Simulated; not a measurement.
# P_Si in SiO2 (P3_121), charge −1, part 2 of 3

One charge state (−1) of a substitutional impurity in SiO2 (P3_121), run in a cell of 72 host atoms with 1 Si taken out and 1 P put in.

Plane-wave PAW DFT, r2SCAN, HSE06 and PBE0 form with 0.4 exact exchange; relaxation and single points of a defect supercell at fixed charge in a uniform background.

So far: Set-up; Geometry, r2SCAN.

### 3. Relaxation, HSE06

Level of this step: plane-wave PAW DFT, HSE06; relaxation of all atoms of a supercell at fixed charge in a uniform background; PAW set soft_1.

A change of functional changes the forces, most of all where a carrier localises, so the structure is relaxed again under HSE06.

The sampling is now the zone centre alone.

Input file qm1.hrelax/input.yaml:

```yaml
crystal:
  checkpoint: "../qm1.relax.run"
  host: checkpoint
total_charge: -1
basis:
  ecutwfc: 420
  xc_grid: 2
hamiltonian:
  xc: hse06
  pseudopotentials: { kind: paw, paw: { folder: soft_1 } }
kpoints:
  mp_grid: { grid: [1, 1, 1] }
scf:
  occupations: { method: fixed }
  max_iter: 100
output:
  forces: true
  charged_corrections:
    epsilon: [2.49, 2.49, 2.52]
    static_epsilon: [4.64, 4.64, 4.86]
    defect_position: [0.265514, 0.265514, 0.5]
relax:
  f_tol: 0.03
  max_steps: 40
  escape_saddle: false
checkpoint:
  write: "../qm1.hrelax.run"
  compress: false
  write_wavefunctions: true
  write_every: 100000
```

On the command line:

```bash
$ dft run input.yaml --threads 8 --pin off --max-ram 18841MiB --backend cpu --events-out ev --progress --plain --runs-dir out
```

Numbers of over 12 decimals in the logs are rounded to 6 here.

Log:

```text
[...]
crystal.checkpoint: the structure is that of <dir>, a `relax` run, at its step 33: its result, under r2scan at a charge of -1 e; 72 atoms read, 0 with a starting moment; this deck's functional is hse06; no density is read with it (checkpoint.read); [...]
exact exchange: scf.exx.singularity resolves to wigner_seitz, which cuts the screened interaction at the faces of the exchange supercell's Wigner-Seitz cell, so that each pair interacts once, at the shortest of its separations (the periodic images that this [...]
[...]
davidson cushion auto → on  (no smearing: the cushion is to keep the highest requested band from converging to the state above it; pin scf.eigensolver.cushion to override)
Crystal: 72 atoms, lattice volume = 908.797 Å³
Basis set: ecut = 420 eV, 17845 PW (Γ), exchange–correlation on 144×144×150 points (8 copies of the dense FFT grid, shifted against one another)
Bands: 265, of which v1, the nominal top of the filled ones, is band 193 counted from 1 (192 counted from 0)
Symmetry: 1 space group operations
[...]
k-points: 1
[...]
SCF iter   1: F=—  HF=-42721.595100 eV  |F-HF|=—  |Δ(HF+E_count)|=         —  Δρ=1.29e-1  dr2=1.34e2  ethr=1.00e-1  ⟨swp⟩=5.0  Hψ=975  notcnv=0
[...]
SCF iter  12: F=-42686.019379 eV  HF=-42686.019379 eV  |F-HF|=4.79e-9  |Δ(HF+E_count)|=   6.11e-8  Δρ=1.76e-6  dr2=1.39e-8  ethr=6.93e-11  ⟨swp⟩=4.0  Hψ=720  notcnv=0
SCF 1 converged in 12 iterations: F = -42686.019379 eV  dr2 = 1.39e-8
[...]
Exchange kernel: α = 0.2500, screened, ω = 0.2079 Å⁻¹, Wigner–Seitz truncation, v(0) = 892.1128 eV·Å³, q-mesh 1×1×1, nearest image of the exchange supercell L = 9.84 Å, pair-density grid 45×45×54, without the augmentation charges, whose exchange is taken in [...]
Frozen-core exchange: fock
[...]
SCF iter   6: F=-42694.173689 eV  HF=-42694.173693 eV  |F-HF|=3.72e-6  |Δ(HF+E_count)|=   1.12e-4  Δρ=4.04e-5  dr2=2.70e-5  ethr=1.08e-7  ⟨swp⟩=4.0  Hψ=632  notcnv=0
SCF 2 stopped early in 6 iterations: F = -42694.173689 eV  dr2 = 2.70e-5
  Residual-converged pass: ⟨swp⟩=5.0  Hψ=875  notcnv=0  max |occ|·‖R‖ = 5.1e-6 eV (tolerance 6.7e-6 eV)  dr2=2.85e-5  dr2_onsite=8.84e-7  max |Δocc| = 0.0e0
hybrid outer 1: dexx = +1.385e-1 eV, tail = 1.73e-4 eV
SCF iter   1: F=—  HF=-42694.172618 eV  |F-HF|=—  |Δ(HF+E_count)|=         —  Δρ=6.19e-5  dr2=2.83e-5  ethr=2.25e-7  ⟨swp⟩=7.0  Hψ=695  notcnv=0
[...]
SCF iter   4: F=-42694.172613 eV  HF=-42694.172613 eV  |F-HF|=5.53e-10  |Δ(HF+E_count)|=   5.42e-8  Δρ=3.01e-6  dr2=3.26e-8  ethr=1.17e-10  ⟨swp⟩=7.0  Hψ=729  notcnv=0  defer=4
SCF 3 converged in 4 iterations: F = -42694.172613 eV  dr2 = 3.26e-8
[...]
hybrid outer 2: dexx = +1.929e-6 eV, tail = 9.42e-8 eV, Δε = 3.72e-3 eV (about 9.42e-5 eV left of the loop's levels), ΔF = 1.18e-2 eV/Å (tail 1.22e-3)
relax step   1: F+E_penalty+E_count = -42694.17261292 eV  Δ(F+E_penalty+E_count) = +0.000e0 eV  max|allowed force component| = 2.227e-1 eV/Å  Δτ_max = 0.0000 Å  (22 SCF iters, accepted)
[...]
relax step   2: F+E_penalty+E_count = -42694.18192759 eV  Δ(F+E_penalty+E_count) = -9.315e-3 eV  max|allowed force component| = 1.034e-1 eV/Å  Δτ_max = 0.0080 Å  (8 SCF iters, dr2 threshold 3.10e-6 eV, accepted)
relax step   3: F+E_penalty+E_count = -42694.19256279 eV  Δ(F+E_penalty+E_count) = -1.064e-2 eV  max|allowed force component| = 1.663e-1 eV/Å  Δτ_max = 0.0194 Å  (11 SCF iters, accepted)
relax step   4: F+E_penalty+E_count = -42694.19356002 eV  Δ(F+E_penalty+E_count) = -9.972e-4 eV  max|allowed force component| = 2.355e-1 eV/Å  Δτ_max = 0.0673 Å  (11 SCF iters, dr2 threshold 5.97e-6 eV, accepted)
relax step   5: F+E_penalty+E_count = -42694.19499060 eV  Δ(F+E_penalty+E_count) = -1.431e-3 eV  max|allowed force component| = 1.479e-1 eV/Å  Δτ_max = 0.0324 Å  (11 SCF iters, dr2 threshold 5.55e-5 eV, accepted)
relax step   6: F+E_penalty+E_count = -42694.19056489 eV  Δ(F+E_penalty+E_count) = +4.426e-3 eV  max|allowed force component| = 4.692e-1 eV/Å  Δτ_max = 0.0999 Å  (10 SCF iters, dr2 threshold 8.62e-6 eV, rejected (line search))
relax step   7: F+E_penalty+E_count = -42694.20440693 eV  Δ(F+E_penalty+E_count) = -9.416e-3 eV  max|allowed force component| = 9.280e-2 eV/Å  Δτ_max = 0.0499 Å  (12 SCF iters, accepted)
relax step   8: F+E_penalty+E_count = -42694.20615217 eV  Δ(F+E_penalty+E_count) = -1.745e-3 eV  max|allowed force component| = 3.557e-2 eV/Å  Δτ_max = 0.0230 Å  (10 SCF iters, dr2 threshold 3.39e-6 eV, accepted)
relax step   9: F+E_penalty+E_count = -42694.20673368 eV  Δ(F+E_penalty+E_count) = -5.815e-4 eV  max|allowed force component| = 3.804e-2 eV/Å  Δτ_max = 0.0350 Å  (12 SCF iters, accepted)
[...]
relax step  10: F+E_penalty+E_count = -42694.20686124 eV  Δ(F+E_penalty+E_count) = -1.276e-4 eV  max|allowed force component| = 1.868e-2 eV/Å  Δτ_max = 0.0129 Å  (11 SCF iters, accepted)
hybrid SCF converged: 2 outer / 11 inner (+0 warm-up), last move |dexx| = 1.75e-6 eV, tail = 5.10e-8 eV
Stability not checked: this state was not tested for a lower state beside it, because the functional holds exact exchange (a hybrid, or Hartree-Fock), whose exchange loop this test does not read (fock_operator; see scf.lower_state_search)
Free energy (F): -42694.206861 eV
[...]
Internal energy: -42694.206861 eV  (E = F + TS)
E sigma→0 (E₀):  -42694.206861 eV
Fermi energy:    5.096945 eV
[...]
--- Forces (eV/Å), atoms counted from 1 ---
  atom   1  Si     0.00025146     0.00439481    -0.01342530
  atom   2  Si    -0.01034661     0.01678461     0.00209417
  [... 1 atom left out ...]
  atom   4  O     -0.00610734    -0.01057016    -0.00208832
  [... 3 atoms left out ...]
  atom   8  O      0.00001311     0.00050167    -0.00253583
  atom   9  O     -0.00425151     0.00286318    -0.00284954
  atom  10  P      0.00868988     0.00546075     0.01868622
  [... 1 atom left out ...]
  atom  12  Si     0.00534316    -0.00527251     0.00099950
  [... 1 atom left out ...]
  atom  14  O      0.00306678    -0.00945249    -0.00703979
  [... 1 atom left out ...]
  atom  16  O     -0.00202821     0.00459536    -0.00848077
  [... 13 atoms left out ...]
  atom  30  Si     0.00660074     0.00981662     0.01020300
  [... 7 atoms left out ...]
  atom  38  Si     0.00145549     0.00241219     0.00265999
  [... 34 atoms left out ...]
  max |Σ_I F_I| component: 4.18e-4 eV/Å
[...]
--- Band table (eV) ---
[...]
guard bands above this table: 25 of the run's 265 bands. The solve was not asked for them (output.publish_guard_bands: true or output.eigenvalues: true publishes all)
--- Relaxed structure (10 steps of the walk, 9 accepted, 0 SCFs on fresh bases) ---
  F+E_penalty+E_count = -42694.20686124 eV   max|allowed force component| = 1.868e-2 eV/Å
  atoms:
    - { symbol: Si, position: [0.261359, 0.262033, -0.001347] }
    - { symbol: Si, position: [0.000899, 0.218887, 0.325937] }
    [... 1 atom left out ...]
    - { symbol: O, position: [0.129096, 0.172669, 0.363437] }
    [... 3 atoms left out ...]
    - { symbol: O, position: [0.361799, 0.082019, 0.286272] }
    - { symbol: O, position: [0.412445, 0.311544, 0.444289] }
    - { symbol: P, position: [0.246335, 0.286119, 0.501599] }
    [... 1 atom left out ...]
    - { symbol: Si, position: [0.232087, 0.006898, 0.653842] }
    [... 1 atom left out ...]
    - { symbol: O, position: [0.345622, 0.402810, 0.634627] }
    [... 1 atom left out ...]
    - { symbol: O, position: [0.192841, 0.120323, 0.574761] }
    [... 13 atoms left out ...]
    - { symbol: Si, position: [0.250508, 0.487314, 0.679287] }
    [... 7 atoms left out ...]
    - { symbol: Si, position: [0.488616, 0.248587, 0.343913] }
    [... 34 atoms left out ...]
```

Elapsed: 7.1 min, on 8 threads of Arm Neoverse V1, shared host; peak memory 2.3 GiB.

The steps of the relaxation:

```tsv
step	energy less that of the first step (eV)	largest force component (eV/Å)
1	0.0000	0.2227
2	-0.0093	0.1034
3	-0.0199	0.1663
4	-0.0209	0.2355
5	-0.0224	0.1479
6	-0.0180	0.4692
7	-0.0318	0.0928
8	-0.0335	0.0356
9	-0.0341	0.0380
10	-0.0342	0.0187
```

Relaxation step 6 was tried and not accepted.

The atoms that moved most (Å):

```tsv
atom	dx	dy	dz	length
O51	0.022	0.066	0.070	0.098
O33	-0.001	0.073	0.057	0.093
O17	0.033	0.051	-0.063	0.088
O71	0.046	0.054	-0.047	0.085
O32	-0.012	-0.059	0.046	0.076
O34	0.043	-0.042	-0.038	0.071
O16	0.013	-0.035	-0.052	0.064
O9	-0.047	0.011	-0.039	0.062
```

The largest force component ends at 0.0187 eV/Å, within the tolerance of 0.03 eV/Å. The energy fell by 0.03 eV.

Neighbours of P10 at the end:

```tsv
atom	distance (Å)
O16	1.646
O9	1.647
O14	1.797
O4	1.879
Si30	2.747
Si2	2.880
Si38	3.102
Si12	3.147
```

### 4. Levels and charges at this geometry

This run also reports how far each state near the gap is spread.

Input file qm1.hyb/input.yaml:

```yaml
crystal:
  checkpoint: "../qm1.hrelax.run"
  host: checkpoint
total_charge: -1
basis:
  ecutwfc: 420
  xc_grid: 2
hamiltonian:
  xc: hse06
  pseudopotentials: { kind: paw, paw: { folder: soft_1 } }
kpoints:
  mp_grid: { grid: [1, 1, 1] }
scf:
  occupations: { method: fixed }
  max_iter: 100
output:
  forces: true
  charged_corrections:
    epsilon: [2.49, 2.49, 2.52]
    static_epsilon: [4.64, 4.64, 4.86]
    defect_position: [0.265514, 0.265514, 0.5]
  eigenvalues: true
  eigenstates: { localisation: true }
  populations: true
checkpoint:
  read: "../qm1.hrelax.run"
  write: "../qm1.hyb.run"
  compress: false
  write_wavefunctions: false
  write_every: 100000
```

Log:

```text
[...]
Crystal: 72 atoms, lattice volume = 908.797 Å³
Basis set: ecut = 420 eV, 17845 PW (Γ), exchange–correlation on 144×144×150 points (8 copies of the dense FFT grid, shifted against one another)
Bands: 265, of which v1, the nominal top of the filled ones, is band 193 counted from 1 (192 counted from 0)
Symmetry: 1 space group operations
[...]
k-points: 1
[...]
Stability of the state it starts from, as read at its close in the unpolarized treatment: not read, because the functional holds exact exchange (a hybrid, or Hartree-Fock), whose exchange loop this test does not read (fock_operator)
[...]
Frozen-core exchange: fock
[...]
SCF iter   2: F=-42694.206861 eV  HF=-42694.206861 eV  |F-HF|=2.18e-9  |Δ(HF+E_count)|=   1.18e-9  Δρ=1.48e-6  dr2=7.75e-9  ethr=4.30e-12  ⟨swp⟩=4.0  Hψ=786  notcnv=0
SCF 1 converged in 2 iterations: F = -42694.206861 eV  dr2 = 7.75e-9
[...]
atom  14  O      0.00305360    -0.00932151    -0.00726220
  [... 1 atom left out ...]
  atom  16  O     -0.00211982     0.00469633    -0.00836685
  [... 13 atoms left out ...]
  atom  30  Si     0.00658782     0.00986897     0.01021733
  [... 7 atoms left out ...]
  atom  38  Si     0.00142040     0.00245564     0.00266720
  [... 34 atoms left out ...]
  max |Σ_I F_I| component: 2.20e-4 eV/Å
[...]
F Makov-Payne    = n/a  (the rows are of the electrons' constant alone; dft place-levels tells what screens the charge)
[...]
--- Band table (eV) ---
[...]
--- Löwdin populations: 72 sites ---
  site symbol       q [e]
     0     Si      2.2091
     1     Si      2.2625
  [... 1 atom left out ...]
     3      O      6.8105
  [... 3 atoms left out ...]
     7      O      6.7877
     8      O      6.7462
     9      P      3.6959
  [... 1 atom left out ...]
    11     Si      2.2336
  [... 1 atom left out ...]
    13      O      6.7884
  [... 1 atom left out ...]
    15      O      6.7465
  [... 13 atoms left out ...]
    29     Si      2.2716
  [... 7 atoms left out ...]
    37     Si      2.2283
  [... 34 atoms left out ...]
  spilling = 0.013990 (of n_electrons = 386.000000)
[key lines of the parts left out:]
Free energy (F): -42694.206861 eV
Fermi energy:    5.096943 eV
```

Run time: 41 s. Hardware: 8 threads; peak memory 2.3 GiB.

In the SCF lines HF is the Harris–Foulkes energy and dr2 the Hartree energy of the density residual, in eV; the loop may stop once dr2 is under the threshold and the program's other checks hold. Hψ counts applications of the Hamiltonian.

States next to the filling edge at the first k-point, on the run's own zero (eigenstates.tsv). The participation number counts the atoms that a state is spread over, of 72; bands count from 0.

```tsv
spin	band	energy (eV)	occupation	participation	largest share on	share
both	187	1.087	2.00	32.9	O9	0.06
both	188	1.174	2.00	25.9	O51	0.09
both	189	1.213	2.00	18.5	O9	0.13
both	190	1.732	2.00	4.4	O14	0.43
both	191	2.051	2.00	3.4	O4	0.50
both	192	5.097	2.00	3.8	P10	0.42
both	193	9.061	0.00	65.1	O41	0.02
both	194	10.410	0.00	7.1	P10	0.35
both	195	10.924	0.00	52.3	O27	0.03
both	196	11.066	0.00	44.1	P10	0.09
both	197	11.220	0.00	50.3	O25	0.04
```

Under HSE06 at the zone centre alone, the highest filled state is spread over 4 of 72 atoms, and the lowest empty one, 3.96 eV above it, is spread over 65 of 72 atoms.

Löwdin populations of the atoms near the centre, and their excess over far atoms of the same element, which can also hold differences between inequivalent host sites (the log counts sites from 0):

```tsv
atom	distance from the centre (Å)	electrons	excess
P10	0.34	3.696	-
O9	1.42	6.746	-0.046
O16	1.48	6.746	-0.046
O14	1.87	6.788	-0.004
O4	1.90	6.810	0.018
Si38	2.84	2.228	0.019
Si12	2.92	2.234	0.024
Si30	2.98	2.272	0.062
```

(Part 2 of 3 ends here.)

[Logs are printed without paths, hosts, clocks, repeated set-up lines and the standing remarks that a program may print on its own settings, such as how far it seeks lower states.]

[Hosts, paths, dates, database ids (printed as entryN), source tags and the programs' standing remarks are cut or masked in the printed files.]

[A defect's name tells the site on which it was built; relaxed atoms can leave that site.]

[For some hosts the program warned that the k-mesh of the response run may be too coarse for force constants and the static dielectric constant; such warnings are not shown here.]
